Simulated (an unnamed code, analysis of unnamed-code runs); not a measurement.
## monolayer ScCl3 with V_Sc

Question: what does V_Sc cost in monolayer ScCl3, which spin state does it take, and where do its states lie against the vacuum level? Model: a cell of 32 host atoms with 1 Sc taken out, with vacuum above and below.

Method: plane-wave PAW DFT, PBE; supercells relaxed in a periodic cell with vacuum, the primitive cell and the final single points with the Coulomb interaction cut along the normal, in the unnamed code.

Report form: the programs' logs are mostly left out.

The database entry behind the starting cell is an old determination (1947), so it need not match the best structure at ambient conditions.

**1. Starting point**

The cell holds 31 atoms: 7 Sc and 24 Cl. Cell: a = 12.972 Å, b = 12.972 Å, c = 33.000 Å, α = 90.0°, β = 90.0°, γ = 120.0°. It derives from ScCl3 (ScCl3 monolayer (from R-3)), repeated 2×2×1. Vacuum lies along c. Nearest the centre at fractional (0.500, 0.500, 0.500): Cl30 at 2.51 Å, Cl24 at 2.51 Å, Cl6 at 2.51 Å, Cl20 at 2.51 Å, Cl5 at 2.51 Å, Cl26 at 2.51 Å, Sc2 at 3.74 Å, Sc25 at 3.74 Å.

As a file:

```xyz
31
Lattice="12.9724 0.0000 0.0000 -6.4862 11.2344 0.0000 0.0000 0.0000 33.0000" Properties=species:S:1:pos:R:3
Sc    0.0000    0.0000   16.5002
Sc    3.2431    1.8724   16.4998
Cl   -1.1936    1.6774   15.0724
Cl   -1.1936    5.8122   15.0724
Cl    2.3872    3.7448   15.0724
Cl    1.1936    5.8122   17.9276
Cl    1.1936    1.6774   17.9276
Cl   -2.3872    3.7448   17.9276
Sc   -3.2431    5.6172   16.5002
Sc    0.0000    7.4896   16.4998
Cl   -4.4367    7.2946   15.0724
Cl   -4.4367   11.4294   15.0724
Cl   -0.8559    9.3620   15.0724
Cl   -2.0495   11.4294   17.9276
Cl   -2.0495    7.2947   17.9276
Cl   -5.6303    9.3620   17.9276
Sc    6.4862    0.0000   16.5002
Sc    9.7293    1.8724   16.4998
Cl    5.2926    1.6774   15.0724
Cl    5.2926    5.8122   15.0724
Cl    8.8734    3.7448   15.0724
Cl    7.6798    5.8122   17.9276
Cl    7.6798    1.6774   17.9276
Cl    4.0990    3.7448   17.9276
Sc    6.4862    7.4896   16.4998
Cl    2.0495    7.2946   15.0724
Cl    2.0495   11.4294   15.0724
Cl    5.6303    9.3620   15.0724
Cl    4.4367   11.4294   17.9276
Cl    4.4367    7.2947   17.9276
Cl    0.8559    9.3620   17.9276
```

The cell's shortest repeat is 13.0 Å.

**2. The perfect sheet**

One layer is cut from the bulk crystal and relaxed, atoms and in-plane cell, with the Coulomb interaction cut along the normal so that the layer doesn't feel its images.

File cell/input.yaml:

```yaml
crystal:
  lattice:
    - [6.384, 0.0, 0.0]
    - [-3.192, 5.528706, 0.0]
    - [0.0, 0.0, 26.91592]
  atoms:
    - { symbol: Sc, position: [0.0, 0.0, 0.500022] }
    - { symbol: Sc, position: [0.6666667, 0.3333333, 0.499978] }
    - { symbol: Cl, position: [3.33e-05, 0.3333667, 0.4458328] }
    - { symbol: Cl, position: [0.3333333, 0.9999667, 0.4458328] }
    - { symbol: Cl, position: [0.6666333, 0.6666667, 0.4458328] }
    - { symbol: Cl, position: [0.6666333, 0.9999667, 0.5541672] }
    - { symbol: Cl, position: [0.3333333, 0.3333667, 0.5541672] }
    - { symbol: Cl, position: [3.33e-05, 0.6666667, 0.5541672] }
  periodic: [true, true, false]
basis:
  ecutwfc: 420
  xc_grid: 2
hamiltonian:
  xc: pbe
kpoints:
  mp_grid: { grid: [6, 6, 1] }
scf:
  occupations: { method: fermi_dirac, width: 0.02 }
  max_iter: 100
relax:
  f_tol: 0.005
  max_steps: 60
  cell: {}
output:
  forces: true
checkpoint:
  write: "../cell.run"
  compress: false
  write_wavefunctions: false
  write_every: 100000
```

Run with:

```bash
dft run input.yaml --threads 4 --pin off --max-ram 15073MiB --backend cpu --events-out ev --progress --plain --runs-dir out
```

Elapsed: 26 s, on 4 threads of Arm Neoverse V2, shared host; peak memory 1.6 GiB; 98 s of CPU time.

The in-plane vectors went from 6.384 and 6.384 Å, as in the bulk, to 6.486 and 6.486 Å; the layer is 2.86 Å thick between its outer atoms.

**3. Does the sheet stay flat and symmetric?**

The defect-free supercell is relaxed from atoms displaced by 0.08 Å at random. A buckling or a charge-density wave of the sheet itself would otherwise be counted to the defect.

File pristine.relax/input.yaml:

```yaml
crystal:
  lattice:
    - [12.9723887557, 0.0, 0.0]
    - [-6.4861943778, 11.2344182102, 0.0]
    - [0.0, 0.0, 15.0]
  atoms:
    - { symbol: Sc, position: [0.0, 0.0, 0.5000124997] }
    - { symbol: Sc, position: [0.3333333333, 0.1666666667, 0.4999875003] }
    - { symbol: Cl, position: [-0.0173534952, 0.1493108498, 0.4048288451] }
    - { symbol: Cl, position: [0.1666643449, 0.5173534952, 0.4048288451] }
[... 22 atom lines left out ...]
    - { symbol: Cl, position: [0.4826465048, 0.6493108498, 0.4048288451] }
    - { symbol: Cl, position: [0.6666643449, 1.0173534952, 0.4048288451] }
    - { symbol: Cl, position: [0.8506891502, 0.8333356551, 0.4048288451] }
    - { symbol: Cl, position: [0.8506868285, 1.0173558169, 0.5951711549] }
    - { symbol: Cl, position: [0.6666689884, 0.6493131715, 0.5951711549] }
    - { symbol: Cl, position: [0.4826441831, 0.8333310116, 0.5951711549] }
basis:
  ecutwfc: 420
  xc_grid: 2
hamiltonian:
  xc: pbe
kpoints:
  mp_grid: { grid: [1, 1, 1] }
scf:
  occupations: { method: fermi_dirac, width: 0.01 }
  max_iter: 100
output:
  forces: true
relax:
  f_tol: 0.015
  max_steps: 100
  random_displacement: { amplitude: 0.08, seed: 1346 }
```

Run time: 23 s. Hardware: 4 threads; peak memory 1.6 GiB; 90 s of CPU time.

At the zone centre alone the symmetric supercell lies within 3 meV an atom of the primitive cell's dense mesh.

It returns to the energy of the symmetric cell, so the symmetric sheet is kept as the host.

**4. Band edges against the vacuum level**

With the interaction cut along the normal, the potential far from the sheet is the zero of energy, so band edges and defect states of different cells share one scale, as long as a cell has no dipole along the normal.

File host/input.yaml:

```yaml
crystal:
  lattice:
    - [6.4861943778, 0.0, 0.0]
    - [-3.2430971889, 5.6172091051, 0.0]
    - [0.0, 0.0, 33.0]
  atoms:
    - { symbol: Sc, position: [0.0, 0.0, 0.5000056817] }
    - { symbol: Sc, position: [0.6666666667, 0.3333333333, 0.4999943183] }
    - { symbol: Cl, position: [-0.0347069903, 0.2986216995, 0.4567403841] }
    - { symbol: Cl, position: [0.3333286898, 1.0347069903, 0.4567403841] }
    - { symbol: Cl, position: [0.7013783005, 0.6666713102, 0.4567403841] }
    - { symbol: Cl, position: [0.701373657, 1.0347116338, 0.5432596159] }
    - { symbol: Cl, position: [0.3333379768, 0.298626343, 0.5432596159] }
    - { symbol: Cl, position: [-0.0347116338, 0.6666620232, 0.5432596159] }
  periodic: [true, true, false]
basis:
  ecutwfc: 420
  xc_grid: 2
hamiltonian:
  xc: pbe
kpoints:
  mp_grid: { grid: [2, 2, 1] }
  band_path: { path: [VBM, CBM], npoints: 1 }
scf:
  occupations: { method: fixed }
  max_iter: 100
output:
  forces: true
  eigenvalues: true
  write_potential: true
  volumetric_format: npy
```

Wall time 10 s (4 threads); peak memory 1.3 GiB; 39 s of CPU time.

The band edges were searched for over the zone, on the density of this mesh. The valence top lies 8.21 eV and the conduction bottom 4.29 eV below the vacuum level: a gap of 3.92 eV.

**5. Relaxing the neutral defect**

Atoms start from random displacements, so no symmetry is imposed. The relaxation runs in a plain periodic cell, 17 Å high against 33 Å with the cut-off, with 14 Å between the perfect sheet and its image; that is cheaper, but a defect with a dipole feels the field of its images there. The electron count is odd, and the moment is held at 1 μB.

File q0_M1.relax/input.yaml:

```yaml
crystal:
  lattice:
    - [12.97238876, 0.0, 0.0]
    - [-6.48619438, 11.23441821, 0.0]
    - [0.0, 0.0, 17.0]
  atoms:
    - { symbol: Sc, position: [0.0, 0.0, 0.50001103] }
    - { symbol: Sc, position: [0.33333333, 0.16666667, 0.49998897] }
    - { symbol: Cl, position: [-0.0173535, 0.14931085, 0.41602545] }
    - { symbol: Cl, position: [0.16666434, 0.5173535, 0.41602545] }
    - { symbol: Cl, position: [0.35068915, 0.33333566, 0.41602545] }
    - { symbol: Cl, position: [0.35068683, 0.51735582, 0.58397455] }
    - { symbol: Cl, position: [0.16666899, 0.14931317, 0.58397455] }
    - { symbol: Cl, position: [-0.01735582, 0.33333101, 0.58397455] }
[... 19 atom lines left out ...]
    - { symbol: Cl, position: [0.85068915, 0.83333566, 0.41602545] }
    - { symbol: Cl, position: [0.85068683, 1.01735582, 0.58397455] }
    - { symbol: Cl, position: [0.66666899, 0.64931317, 0.58397455] }
    - { symbol: Cl, position: [0.48264418, 0.83333101, 0.58397455] }
basis:
  ecutwfc: 420
  xc_grid: 2
hamiltonian:
  xc: pbe
kpoints:
  mp_grid: { grid: [1, 1, 1] }
magnetization:
  spin_polarized: true
  initial_magnetization: 1
  spin_locking: { lock_magnetization: hard }
scf:
  occupations: { method: fixed }
  max_iter: 100
output:
  forces: true
relax:
  f_tol: 0.02
  max_steps: 80
  random_displacement: { amplitude: 0.08, seed: 1296 }
```

The job ended after 94 s (4 threads; peak memory 2.6 GiB; 6.2 min of CPU time).

In the next tables energies count from the displaced start, and moves from the positions in the input.

Relaxation path:

```csv
step,energy less that of the first step (eV),largest force component (eV/Å)
1,0.0000,0.9817
2,-0.7238,0.3972
3,-0.9849,0.4562
4,-1.1112,0.2427
5,-1.1314,0.0493
6,-1.1324,0.0112
```

The atoms that moved most (Å, from the sites as typed, ahead of the random displacement, the mean shift of all atoms taken out):

```csv
atom,dx,dy,dz,length
Cl6,0.053,0.155,-0.290,0.333
Cl5,0.169,-0.039,0.272,0.323
Cl20,-0.055,0.161,0.274,0.323
Cl30,0.108,-0.129,-0.263,0.312
Cl24,-0.164,-0.041,-0.262,0.312
Cl26,-0.119,-0.125,0.248,0.302
Sc2,0.006,-0.198,0.002,0.199
Sc10,-0.170,0.096,-0.012,0.196
```

Final coordinates:

```xyz
31
Lattice="12.9724 0.0000 0.0000 -6.4862 11.2344 0.0000 0.0000 0.0000 17.0000" Properties=species:S:1:pos:R:3
Sc   -0.0297    0.0306    8.4998
Sc    3.2497    1.6831    8.4965
Cl   -1.1849    1.7344    7.0795
Cl   -1.2709    5.8586    7.0287
Cl    2.5577    3.7152    7.3389
Cl    1.2473    5.9760    9.6326
Cl    1.1987    1.6070    9.9563
Cl   -2.3502    3.7405    9.9134
Sc   -3.2471    5.5912    8.4912
Sc   -0.1692    7.5944    8.4827
Cl   -4.3789    7.2862    7.0062
Cl   -4.4854   11.3910    7.0086
Cl   -0.8663    9.4406    6.9959
Cl   -1.9892   11.3906    9.9851
Cl   -2.1088    7.2783    9.9810
Cl   -5.6241    9.4393    9.9936
Sc    6.5252    0.0250    8.4907
Sc    9.7318    1.8840    8.4947
Cl    5.3028    1.6117    7.0404
Cl    5.2386    5.9822    7.3412
Cl    8.8269    3.7354    7.0776
Cl    7.7508    5.8643    9.9561
Cl    7.6812    1.7233    9.9162
Cl    3.9361    3.7134    9.6601
Sc    6.6499    7.5986    8.5003
Cl    1.9320    7.1784    7.3154
Cl    2.0939   11.4110    7.0756
Cl    5.6879    9.4156    7.0480
Cl    4.4065   11.4248    9.9221
Cl    4.5458    7.1750    9.6594
Cl    0.7917    9.4054    9.9441
```

Neighbours of the ideal centre at the end:

```csv
atom,distance (Å)
Cl6,2.323
Cl5,2.331
Cl24,2.335
Cl20,2.336
Cl30,2.338
Cl26,2.358
Sc2,3.934
Sc25,3.941
Sc10,3.944
```

Among the atoms that came to bonding distance: Cl30–Cl20 2.70 Å (from 3.33).

With the common shift of the atoms taken out, the largest displacement is 0.33 Å, and the sheet with its defect is 0.14 Å thicker than the perfect one.

**6. Energies and states on the vacuum scale**

Single points with the cut-off give energies without the images along the normal, and levels against the vacuum; the images in the plane remain.

The cell differs from the one that the last finished run ended in (c 17.000 → 33.000 Å).

File q0_M1.point.pbe/input.yaml:

```yaml
crystal:
  lattice:
    - [12.97238876, 0.0, 0.0]
    - [-6.48619438, 11.23441821, 0.0]
    - [0.0, 0.0, 33.0]
  atoms:
    - { symbol: Sc, position: [-0.00093173, 0.0027196, 0.499995] }
    - { symbol: Sc, position: [0.32541304, 0.1498146, 0.49989381] }
[... 2 atom lines left out ...]
    - { symbol: Cl, position: [0.36251245, 0.33070186, 0.46481639] }
    - { symbol: Cl, position: [0.36211654, 0.53193915, 0.53432119] }
[... 13 atom lines left out ...]
    - { symbol: Cl, position: [0.67006948, 0.53249071, 0.46488515] }
[... 3 atom lines left out ...]
    - { symbol: Cl, position: [0.46868761, 0.3305348, 0.535154] }
[... 1 atom line left out ...]
    - { symbol: Cl, position: [0.46841373, 0.63896381, 0.46410452] }
[... 3 atom lines left out ...]
    - { symbol: Cl, position: [0.66975232, 0.63866069, 0.53513279] }
    - { symbol: Cl, position: [0.47962711, 0.8371908, 0.54376126] }
  periodic: [true, true, false]
basis:
  ecutwfc: 420
  xc_grid: 2
hamiltonian:
  xc: pbe
kpoints:
  mp_grid: { grid: [1, 1, 1] }
magnetization:
  spin_polarized: true
  initial_magnetization: 1
  spin_locking: { lock_magnetization: hard }
scf:
  occupations: { method: fixed }
  max_iter: 100
output:
  forces: true
  eigenvalues: true
  eigenstates: { localisation: true }
  populations: true
  band_densities: [{ bands: [v1, v1] }, { bands: [c1, c1] }]
  dos: { e_range: [-4, 4], de: 0.05, method: smearing }
  write_density: true
  write_potential: true
  volumetric_format: npy
checkpoint:
  write: "../q0_M1.point.pbe.run"
  compress: false
  write_wavefunctions: false
  write_every: 100000
```

It took 2.1 min on 4 threads; peak memory 5.1 GiB; 8.3 min of CPU time.

With the cut-off the largest force on the relaxed structure is 0.015 eV/Å, so the structure stays at rest.

From eigenstates.tsv, first k-point; energies on the run's zero. The participation number counts the atoms that a state is spread over, of 31; bands count from 0.

```csv
spin,band,energy (eV),occupation,participation,largest share on,share
down,116,-8.071,1.00,9.8,Cl5,0.17
down,117,-8.056,1.00,14.6,Cl30,0.11
down,118,-7.999,1.00,9.1,Cl26,0.24
down,119,-7.974,1.00,5.9,Cl24,0.31
down,120,-7.909,1.00,5.4,Cl6,0.29
down,121,-7.813,1.00,3.0,Cl20,0.41
down,122,-6.798,0.00,4.1,Cl5,0.30
down,123,-6.782,0.00,4.1,Cl26,0.30
down,124,-4.242,0.00,5.8,Sc18,0.34
down,125,-4.204,0.00,6.8,Sc17,0.24
down,126,-4.204,0.00,6.8,Sc9,0.26
up,117,-8.077,1.00,14.1,Cl7,0.11
up,118,-8.070,1.00,6.0,Cl6,0.28
up,119,-8.025,1.00,9.5,Cl30,0.18
up,120,-7.958,1.00,4.1,Cl20,0.35
up,121,-7.833,1.00,4.7,Cl5,0.26
up,122,-7.811,1.00,5.3,Cl26,0.25
up,123,-6.786,0.00,2.2,Cl20,0.48
up,124,-4.242,0.00,5.8,Sc18,0.34
up,125,-4.205,0.00,6.8,Sc17,0.25
up,126,-4.204,0.00,6.8,Sc9,0.24
up,127,-4.069,0.00,6.8,Sc17,0.28
```

Under PBE at the zone centre alone, the highest filled state is spin up, spread over 5 of 31 atoms, and the lowest empty one, 1.01 eV above it, is spin down, spread over 4 of 31 atoms.

Löwdin populations of the atoms near the centre, and their excess over far atoms of the same element, which can also hold differences between inequivalent host sites (the log counts sites from 0):

```csv
atom,distance from the centre (Å),electrons,excess
Cl6,2.32,7.128,-0.183
Cl5,2.33,7.128,-0.183
Cl24,2.33,7.128,-0.183
Cl20,2.34,7.128,-0.183
Cl30,2.34,7.128,-0.183
Cl26,2.36,7.129,-0.182
Sc2,3.93,9.984,0.021
Sc25,3.94,9.984,0.021
```

The largest moments in the atoms' spheres: Cl6 0.39, Cl5 0.39, Cl30 -0.39, Cl24 0.39, Cl26 0.39, Cl20 -0.39 μB.

Spin density in the ca plane at fractional y = 0.500, through the centre, with atoms of Cl and Sc within 0.45 Å of it.

Ten even steps from '0' (-0.25 e/Å³) to '9' (0.20 e/Å³), each cell a mean:
```
55555555555555555555555555555555555555555555
55555555555555555555555555555555555555555555
55555555555555555555555555555555555555555555
55555555555555555555555555555555555555555555
55555555555555555555555555555555555555555555
55555555555555555555555555555555555555555555
55555555555555554334555555555555555555555555
55555555555555553004545555555555555555555555
55555555555555554234235555555555555555555555
55555555555555555554345555555555555555555555
55555555555555555555555555555555555555555555
55555555555555555555555555555555555555555555
55555555555555555555555555555555555555555555
55555555555555555555555565555555555555555555
55555555555555555555555786566555555555555555
55555555555555555555556776997655555555555555
55555555555555555555555556997555555555555555
55555555555555555555555555665555555555555555
55555555555555555555555555555555555555555555
55555555555555555555555555555555555555555555
55555555555555555555555555555555555555555555
55555555555555555555555555555555555555555555
55555555555555555555555555555555555555555555
55555555555555555555555555555555555555555555
```
Columns run along c (16.0 Å, from fractional 0.26 to 0.74 of the cell), rows up along a (13.0 Å). Atoms in or near the plane, at fractional coordinates: Cl at (0.46, 0.16), Cl at (0.53, 0.36), Sc at (0.50, 0.00), Cl at (0.46, 0.67), Cl at (0.54, 0.86).

Electrostatic potential energy in the ca plane at fractional y = 0.500, through the centre, with atoms of Cl and Sc within 0.45 Å of it. With pseudopotentials it is smooth inside the atoms' cores, unlike the true potential.

Ten even steps from '0' (-36 eV) to '9' (0 eV), each cell a mean:
```
99999999999999999986200026899999999999999999
99999999999999999998643467789999999999999999
99999999999999999999888852016999999999999999
99999999999999999999999830003899999999999999
99999999999999999999999962126999999999999999
99999999999999999999999998889999999999999999
99999999999999999876789999999999999999999999
99999999999999998400169999999999999999999999
99999999999999998300059999999999999999999999
99999999999999999854689999999999999999999999
99999999999999999999999999999999999999999999
99999999999999999999999999999999999999999999
99999999999999999999999999999999999999999999
99999999999999999999999988899999999999999999
99999999999999999999999731269999999999999999
99999999999999999999998500028999999999999999
99999999999999999999999731268999999999999999
99999999999999999999999988899999999999999999
99999999999999998656899999999999999999999999
99999999999999985000489999999999999999999999
99999999999999983000389999999999999999999999
99999999999999997434677788999999999999999999
99999999999999999987521257899999999999999999
99999999999999999986100016899999999999999999
```
Columns run along c (16.0 Å, from fractional 0.26 to 0.74 of the cell; values clipped at the 3rd and 97th percentile), rows up along a (13.0 Å). Atoms in or near the plane, at fractional coordinates: Cl at (0.46, 0.16), Cl at (0.53, 0.36), Sc at (0.50, 0.00), Cl at (0.46, 0.67), Cl at (0.54, 0.86).

Valence density in the ca plane at fractional y = 0.500, through the centre, with atoms of Cl and Sc within 0.45 Å of it. It is the smooth field of the valence electrons, not physical close to the nuclei.

Values in e/Å³, 13 rows by 16 columns, each cell a mean:
```
0.0 0.0 0.0 0.0 0.0 0.0 0.1 1.1 2.4 0.3 0.1 0.0 0.0 0.0 0.0 0.0
0.0 0.0 0.0 0.0 0.0 0.0 0.0 0.1 0.4 1.3 0.7 0.0 0.0 0.0 0.0 0.0
0.0 0.0 0.0 0.0 0.0 0.0 0.0 0.0 0.2 1.1 0.5 0.0 0.0 0.0 0.0 0.0
0.0 0.0 0.0 0.0 0.0 0.0 0.4 0.5 0.1 0.1 0.0 0.0 0.0 0.0 0.0 0.0
0.0 0.0 0.0 0.0 0.0 0.1 1.1 1.3 0.1 0.0 0.0 0.0 0.0 0.0 0.0 0.0
0.0 0.0 0.0 0.0 0.0 0.0 0.2 0.3 0.0 0.0 0.0 0.0 0.0 0.0 0.0 0.0
0.0 0.0 0.0 0.0 0.0 0.0 0.0 0.0 0.0 0.0 0.0 0.0 0.0 0.0 0.0 0.0
0.0 0.0 0.0 0.0 0.0 0.0 0.0 0.1 0.3 0.6 0.1 0.0 0.0 0.0 0.0 0.0
0.0 0.0 0.0 0.0 0.0 0.0 0.0 0.0 0.8 1.5 0.3 0.0 0.0 0.0 0.0 0.0
0.0 0.0 0.0 0.0 0.0 0.0 0.1 0.1 0.2 0.4 0.1 0.0 0.0 0.0 0.0 0.0
0.0 0.0 0.0 0.0 0.0 0.2 1.2 0.8 0.1 0.0 0.0 0.0 0.0 0.0 0.0 0.0
0.0 0.0 0.0 0.0 0.0 0.2 1.1 0.7 0.1 0.1 0.0 0.0 0.0 0.0 0.0 0.0
0.0 0.0 0.0 0.0 0.0 0.0 0.1 1.7 3.4 0.1 0.0 0.0 0.0 0.0 0.0 0.0
```
Columns run along c (16.0 Å, from fractional 0.26 to 0.74 of the cell), rows up along a (13.0 Å). Atoms in or near the plane, at fractional coordinates: Cl at (0.46, 0.16), Cl at (0.53, 0.36), Sc at (0.50, 0.00), Cl at (0.46, 0.67), Cl at (0.54, 0.86).

Formation energy from total energies, with Sc (hcp) as references:

```csv
total moment (μB),formation energy (eV)
1,11.33
```

At the limits that the elements set: 2.63 eV (Cl-rich) and 11.33 eV (Sc-rich); other compounds of these elements are not counted.

**7. Summary of results**

```yaml
valence_top_of_the_perfect_sheet_below_vacuum: 8.21 eV
gap_of_the_perfect_sheet_pbe: 3.92 eV
largest_displacement_common_shift_taken_out: 0.33 Å
atoms_nearest_to_the_centre: Cl 2.32, Cl 2.33, Cl 2.33, Cl 2.34, Cl 2.34, Cl 2.36 Å
formation_energy_elements_as_references_pbe: 11.33 eV
moment_of_the_lowest_state_among_those_obtained: 1 μB
```

What this shows: Under PBE the neutral defect costs 11.33 eV against the perfect sheet and the elements' reference phases, with the moment held at 1 μB, the only one obtained. Keep in mind: the images lie 13.0 Å apart in the plane; semilocal functionals make the gap too small and spread bound carriers; Kohn–Sham levels are not transition levels, and excitons, strong in sheets, are left out; a free-standing sheet, no substrate.

[Logs are printed without paths, hosts, clocks, repeated set-up lines and the standing remarks that a program may print on its own settings, such as how far it seeks lower states.]

[Hosts, paths, dates, database ids (printed as entryN), source tags and the programs' standing remarks are cut or masked in the printed files.]

[Maps of the electrostatic potential energy from the unnamed code leave out the sawtooth potential of an applied field or a dipole correction, so their vacuum need not be flat.]
